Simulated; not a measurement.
# Direct or indirect: ZrSeS sheet (P3m1)

```xyz
3
Lattice="3.7438 0.0000 0.0000 -1.8719 3.2423 0.0000 0.0000 0.0000 29.8454" Properties=species:S:1:pos:R:3 pbc="T T T"
Zr    0.0000    0.0000    9.3317
Se    1.8719    1.0808   10.9686
S     0.0000    2.1615    7.9455
```

Method: PBE, independent particles, without spin-orbit coupling, line width 0.15 eV (Gaussian). The band structure gives a fundamental gap of 0.74 eV. The spectrum of vertical transitions near the edge:

| E (eV) | absorbance (%), E ∥ xy |
| --- | --- |
| 0.30 | 0.00 |
| 0.42 | 0.00 |
| 0.54 | 0.00 |
| 0.66 | 0.00 |
| 0.78 | 0.00 |
| 0.90 | 0.00 |
| 1.02 | 0.04 |
| 1.14 | 0.44 |
| 1.26 | 1.74 |
| 1.38 | 3.21 |
| 1.50 | 4.05 |
| 1.62 | 5.62 |
| 1.74 | 10.01 |
| 1.86 | 15.49 |
| 1.98 | 16.91 |
| 2.10 | 13.68 |
| 2.22 | 9.89 |
| 2.34 | 7.35 |
| 2.46 | 5.71 |

Problem. Is the gap direct or indirect, and about where do vertical transitions set in?

Solution. Indirect, by the band path, whose least direct gap is 1.26 eV. The curves fit this: they stay near zero above 0.74 eV and rise only from about 1.3 eV, though a forbidden direct transition would look alike. Lines are broadened by 0.15 eV, which spreads the edge, and phonons, which would give weak absorption from the fundamental gap up, are left out.

Cells made by substitution are models, which may or may not match a known phase.

Wall times of the underlying runs (PBE, ZrSeS, 3 atoms, k-mesh 7×7×1, cutoff 420 eV), all on 4 threads of Arm Neoverse V2, shared host:

| run | dense mesh | wall time |
| --- | --- | --- |
| cell relaxation | – | 8.5 s |
| SCF and bands | – | 5.5 s |
| SCF and optical response | 18×18×1 | 67 s |

[Logs are printed without paths, hosts, clocks, repeated set-up lines and the standing remarks that a program may print on its own settings, such as how far it seeks lower states.]
